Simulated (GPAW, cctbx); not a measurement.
## FeSi: deformation density and structure factors from DFT

Question: by how much does bonding change the X-ray structure factors of FeSi, how firmly does DFT give the change, and what does a routine refinement make of it?

**Measured cell.** a = 4.486 Å at 300 K, by single-crystal X-ray diffraction (“Observation of transition from semiconducting to metallic ground state in high-quality single crystalline FeSi”, 2018, arxiv:1804.02036).

The start was typed in with rough parameters and relaxed. All numbers below are calculated, apart from the measured values cited.

## Step 1: Relax the structure

The density hangs on the geometry, so cell and atoms are relaxed first, with the symmetry held. The cutoff is set higher than for the density because stress converges slowly with plane waves.

Settings: GPAW 26.7.0, PBE, 570 eV, 5×5×5 k-points, Fermi–Dirac width 0.1 eV, spin-polarised, BFGS to 0.03 eV/Å.

```text
cell
1.0
     4.450000000    0.000000000    0.000000000
     0.000000000    4.450000000    0.000000000
     0.000000000    0.000000000    4.450000000
Fe Si
4 4
Direct
0.136000000 0.136000000 0.136000000
0.364000000 0.864000000 0.636000000
0.864000000 0.636000000 0.364000000
0.636000000 0.364000000 0.864000000
0.842000000 0.842000000 0.842000000
0.658000000 0.158000000 0.342000000
0.158000000 0.342000000 0.658000000
0.342000000 0.658000000 0.158000000
```

```console
$ OMP_NUM_THREADS=1 mpirun -n 4 gpaw python run.py > gpaw.log
```

```text
BFGS:    0      -61.661819        0.183250
BFGS:    1      -61.664777        0.163222
BFGS:    2      -61.671610        0.065035
BFGS:    3      -61.671940        0.051717
BFGS:    4      -61.672846        0.039524
BFGS:    5      -61.673031        0.023142
cell  4.4649 4.4649 4.4649  90.00 90.00 90.00
volume 89.008 A^3, largest force 0.013 eV/A, largest stress 0.03 GPa
```

After 5 steps the volume has changed by +1.0 % and the energy by -0.011 eV; the largest stress left is 0.03 GPa. It took 2.8 min on 4 cores of Arm Neoverse V1 (shared host), peak memory 1 GiB.

Relaxed structure: P2_13 (no. 198), a = 4.4649 Å, b = 4.4649 Å, c = 4.4649 Å, α = 90.00°, β = 90.00°, γ = 90.00°.

```
atom  mult.       x       y       z
 Fe1      4  0.1375  0.1375  0.1375
 Si1      4  0.8416  0.8416  0.8416
```

The relaxed a is -0.5 % from the measured value; the calculation has no thermal expansion or zero-point motion.

## Step 2: The all-electron density

X-rays see the whole electron density, so the PAW density is rebuilt with its core regions. Subtracting spherical free atoms from the same code cancels the cores and leaves the deformation density Δρ, the part due to bonding.

Settings: PBE, 450 eV, 5×5×5 k-points, Fermi–Dirac width 0.1 eV, spin-polarised; primitive cell of 8 atoms.

```console
$ OMP_NUM_THREADS=1 mpirun -n 4 gpaw python run.py > gpaw.log
```

```text
|iter:   1|       0s |  -59.134751 | +0.68 |       | +12.0257|
|iter:   2|       2s |  -59.528859 | -1.13 | -0.70 | +11.7161|
|iter:   3|       4s |  -61.438176 | -1.26 | -0.74 |  +8.8797|
...
|iter:  18|      36s |  -61.395152c| -6.30 | -4.06c|  -0.0061|
|iter:  19|      38s |  -61.395186c| -7.08 | -4.41c|  -0.0022|
|iter:  20|      40s |  -61.395180c| -7.74c| -4.88c|  -0.0002|
```

```text
grid (48, 48, 48)  electrons 160.000  moved by bonding 1.790 e
deformation density beyond 0.5 A of the nuclei: max 0.343, min -0.353 e/A^3
atom        x       y       z   Voronoi charge  moment
Fe1    0.1375  0.1375  0.1375     -0.142      -0.00
Fe2    0.3625  0.8625  0.6375     -0.142      -0.00
Fe3    0.8625  0.6375  0.3625     -0.142      -0.00
Fe4    0.6375  0.3625  0.8625     -0.142      -0.00
Si5    0.8416  0.8416  0.8416      0.142       0.00
Si6    0.6584  0.1584  0.3416      0.142       0.00
Si7    0.1584  0.3416  0.6584      0.142       0.00
Si8    0.3416  0.6584  0.1584      0.142       0.00
mean inner potential of superposed free atoms 27.127 V
total magnetic moment -0.000 muB
```

Deformation density in a plane through the shortest contact of the Fe atom at the origin, in 0.01 e/Å³ (clipped at ±99); x from -1.6 to 3.9 Å, y from 2.4 down to -2.4 Å:

```text
  3   3   3   2  -3  -6   .   .  -8  -2   0   0   1   2   1   0
  1   3   3   2  -4  -7   .   . -12  -6  -3  -3  -2   0   2   1
 -1   1   2   2   1  -2  -4  -6  -7  -5  -4  -4  -2   1   2   2
 -4   1   3   2   4   6   4   2   0  -3  -5  -5  -1   2   1  -1
 -4   1   2  -1   4   9   4   3   2  -4 -10  -9  -2   3   2   0
 -2   1   2  -9   .   5   2   4   3  -5  -8   .  -5   2   3   0
 -2   1   5  35   .   .  27   9   4  -4   .   .  -6   0   2   1
 -2   1   2   0   . -32  -3   4   3  -4  -6   .  -4   3   3   0
 -1   3   2   0   1  -3  -2   2   3   0  -3  -2   2   5   4  -1
  2   4   3   0  -1  -1   1   1   1   2   3   3   4   3   2 -10
  5   5   2   0  -1  -1  -1  -4  -9   1   1   2   3   0   4  33
  6   6   2   0   0  -1   0  16   .   .  -9  -1   2   2   3  -2
  2   2   2   1   2   1   0  -9   .   .  -6   0   3   3   3   1
```

Atoms in or within 0.15 Å of the plane: Fe (0.0, 0.0), Fe (1.4, -2.3), Si (2.3, 0.0), Si (0.7, 2.2) Å. Dots mark points within about 0.45 Å of a nucleus; large values next to them are atomic features.

Fe gains most (-0.14 e) and Si loses most (+0.14 e), which isn't the order of electronegativity: valence and coordination count too, and Voronoi cells cut space at the midplane whatever the atoms' sizes. Such charges fall far short of formal ones, since overlapping free atoms already put density on their neighbours. Along the shortest contact from the Fe atom at the map's origin, Fe–Si at 2.29 Å, Δρ is +0.07 e/Å³ at the midpoint; the highest value on the line, +0.37, lies at the edge of the range, 0.5 Å from Fe, and is an atomic rather than a bond feature: a modest build-up. At the midpoints of other shortest contacts it is +0.01 (Fe–Fe, 2.74 Å) and -0.01 (Si–Si, 2.77 Å) e/Å³. Point values carry grid noise of about 0.01 e/Å³. The moments given at the start die out. The run needed 20 iterations, 50 s.

## Step 3: From the density to structure factors

The Fourier components of Δρ, added to those of the free atoms, give the static X-ray structure factors; the Mott–Bethe relation turns them into the Fourier components V of the potential that fast electrons feel.

```text
static structure factors of the conventional cell: F in electrons, V (Mott-Bethe) in volts
   h  k  l      d  |F| table  |F| free   |F| DFT   change   |V| free  |V| DFT  change %
   0  1  1  3.1572    23.217    23.110    23.539    0.429     1.376    1.156    -16.0
   1  1  1  2.5778    31.150    31.013    31.235    0.222     3.110    3.036     -2.4
   0  2  0  2.2325    27.072    27.026    27.012   -0.014     3.079    3.083      0.1
   0  1  2  1.9968    29.482    29.203    29.214    0.012     1.990    1.987     -0.1
   0  2  1  1.9968    82.239    81.931    81.694   -0.237     8.022    8.070      0.6
   1  2  1  1.8228    48.521    48.325    47.967   -0.358     4.417    4.478      1.4
   0  2  2  1.5786     6.915     6.901     6.965    0.064     0.631    0.623     -1.3
   1  2  2  1.4883    17.113    17.068    16.875   -0.192     1.438    1.461      1.6
   0  1  3  1.4119    13.780    13.714    13.716    0.002     0.746    0.746     -0.0
   0  3  1  1.4119    17.944    17.887    17.796   -0.090     1.305    1.315      0.7
   1  3  1  1.3462    33.091    33.010    32.950   -0.060     2.469    2.474      0.2
   2  2  2  1.2889    32.368    32.321    32.166   -0.155     2.173    2.186      0.6
   0  2  3  1.2383    32.481    32.429    32.343   -0.086     2.311    2.318      0.3
   0  3  2  1.2383    20.418    20.423    20.324   -0.099     1.311    1.319      0.6
```

The largest X-ray change is +0.43 e on 011, 1.9 % of |F|. For electrons V goes as (Z − F)/g², so a change of F counts against Z − F, which is small at low angle and wherever the atoms' terms cancel: |V| of 011 moves by -16.0 % (1.38 to 1.16 V) against +1.9 % in |F|. The last three rows still change by up to 0.15 e; the table stops while the angles are still low. The tabulated Hartree–Fock atoms differ from the free DFT atoms by up to 0.31 e, so the choice of reference atom matters too.

## Step 4: Which functional?

The same geometry is run with other functionals, to see whether the bonding signal is larger than the spread between approximations. Free atoms are LDA for LDA and PBE otherwise; meta-GGAs and hybrids keep PBE cores. Any other changed setting is in the row's label.

| run | ΔF 011 (e) | ΔF 121 (e) | ΔF 021 (e) | q(Fe) (e) | moved (e) | time |
| --- | --- | --- | --- | --- | --- | --- |
| PBE | +0.429 | -0.358 | -0.237 | -0.142 | 1.790 | 50 s |
| LDA | +0.439 | -0.353 | -0.223 | -0.148 | 1.721 | 43 s |
| RPBE | +0.435 | -0.360 | -0.247 | -0.143 | 1.824 | 55 s |
| r2SCAN | +0.428 | -0.380 | -0.297 | -0.144 | 1.495 | 1.7 min |
| PBE 300 eV | +0.421 | -0.365 | -0.248 | -0.145 | 1.817 | 29 s |
| PBE 650 eV | +0.430 | -0.357 | -0.236 | -0.142 | 1.792 | 83 s |
| PBE 2×2×2 | +0.425 | -0.356 | -0.245 | -0.141 | 1.761 | 19 s |
| PBE 150 eV (unsound) | +0.386 | -0.591 | -0.538 | -0.273 | 2.809 | 14 s |

At the base's settings ΔF(011) spans +0.428 to +0.439 e, a spread of 3 % of the PBE value; over the three listed reflections the spread is at most 31 %, so the sign holds and the size hangs on the functional. The magnetic state differs between the runs (cell moments PBE 0.00, LDA 0.00, RPBE 0.00, r2SCAN 4.23, PBE 300 eV 0.00, PBE 650 eV 0.00, PBE 2×2×2 0.51 μB), and that enters the spread. The run marked unsound (cutoff far too low) misses ΔF(011) by 0.043 e. Times are from shared hosts.

## Step 5: What a spherical-atom refinement makes of it

Routine crystallography fits spherical atoms. To see the bias, intensities are simulated from tabulated atoms plus the DFT change ΔF, so that bonding alone can misfit (5706 reflections of the full sphere, merged to the counts below, to 0.4 Å, 0.5 % proportional noise plus counting noise, assumed isotropic U as listed, Δρ smeared by the mean U) and refined with cctbx over different ranges.

| range | data | R1 | GooF | U Fe1 (true 0.0071) | U Si1 (true 0.0086) | largest shift (Å) | Δρ max, min (e/Å³) |
| --- | --- | --- | --- | --- | --- | --- | --- |
| all data | 486 | 0.0055 | 1.31 | 0.0071 | 0.0086 | 0.0000 | 0.19, -0.20 |
| low resolution, d > 0.84 | 55 | 0.0040 | 2.35 | 0.0072 | 0.0086 | 0.0003 | 0.12, -0.10 |
| high order, d < 0.75 | 408 | 0.0063 | 1.12 | 0.0071 | 0.0086 | 0.0001 | 0.19, -0.19 |
| occupancies free, d > 0.7 | 91 | 0.0040 | 1.78 | 0.0072 | 0.0081 | 0.0002 | 0.10, -0.10 |

With all data GooF is 1.31, so the misfit of spherical atoms stands above the noise; the top residual peak lies 0.48 Å from Fe and 1.81 Å from Si. No U is off by more than 3 s.u. at low resolution. With Fe1 held at 1 and the scale free, the other occupancies refine to Si1 0.990(0.002), on sites that are all full: they absorb part of the misfit, and only ratios to the fixed site mean anything.

## Step 6: Answer

Bonding moves 1.79 e in the primitive cell of FeSi and changes the structure factors of the conventional cell in the table above by at most 0.43 e (011, 1.9 %). The shortest bond, Fe–Si, has Δρ = +0.07 e/Å³ at its midpoint. At the base's settings ΔF(011) spans +0.428 to +0.439 e, a spread of 3 % of the PBE value; over the three listed reflections the spread is at most 31 %, so the sign holds and the size hangs on the functional. With all data GooF is 1.31, so the misfit of spherical atoms stands above the noise. Limits: static density, frozen cores, no spin–orbit coupling.

[Outputs are excerpts: Python notices, other lines and further rows are left out; steps that failed or that the build refused (PBEsol, TPSS) are not shown.]

[Logs are printed without paths, hosts, clocks, repeated set-up lines and the standing remarks that a program may print on its own settings, such as how far it seeks lower states.]
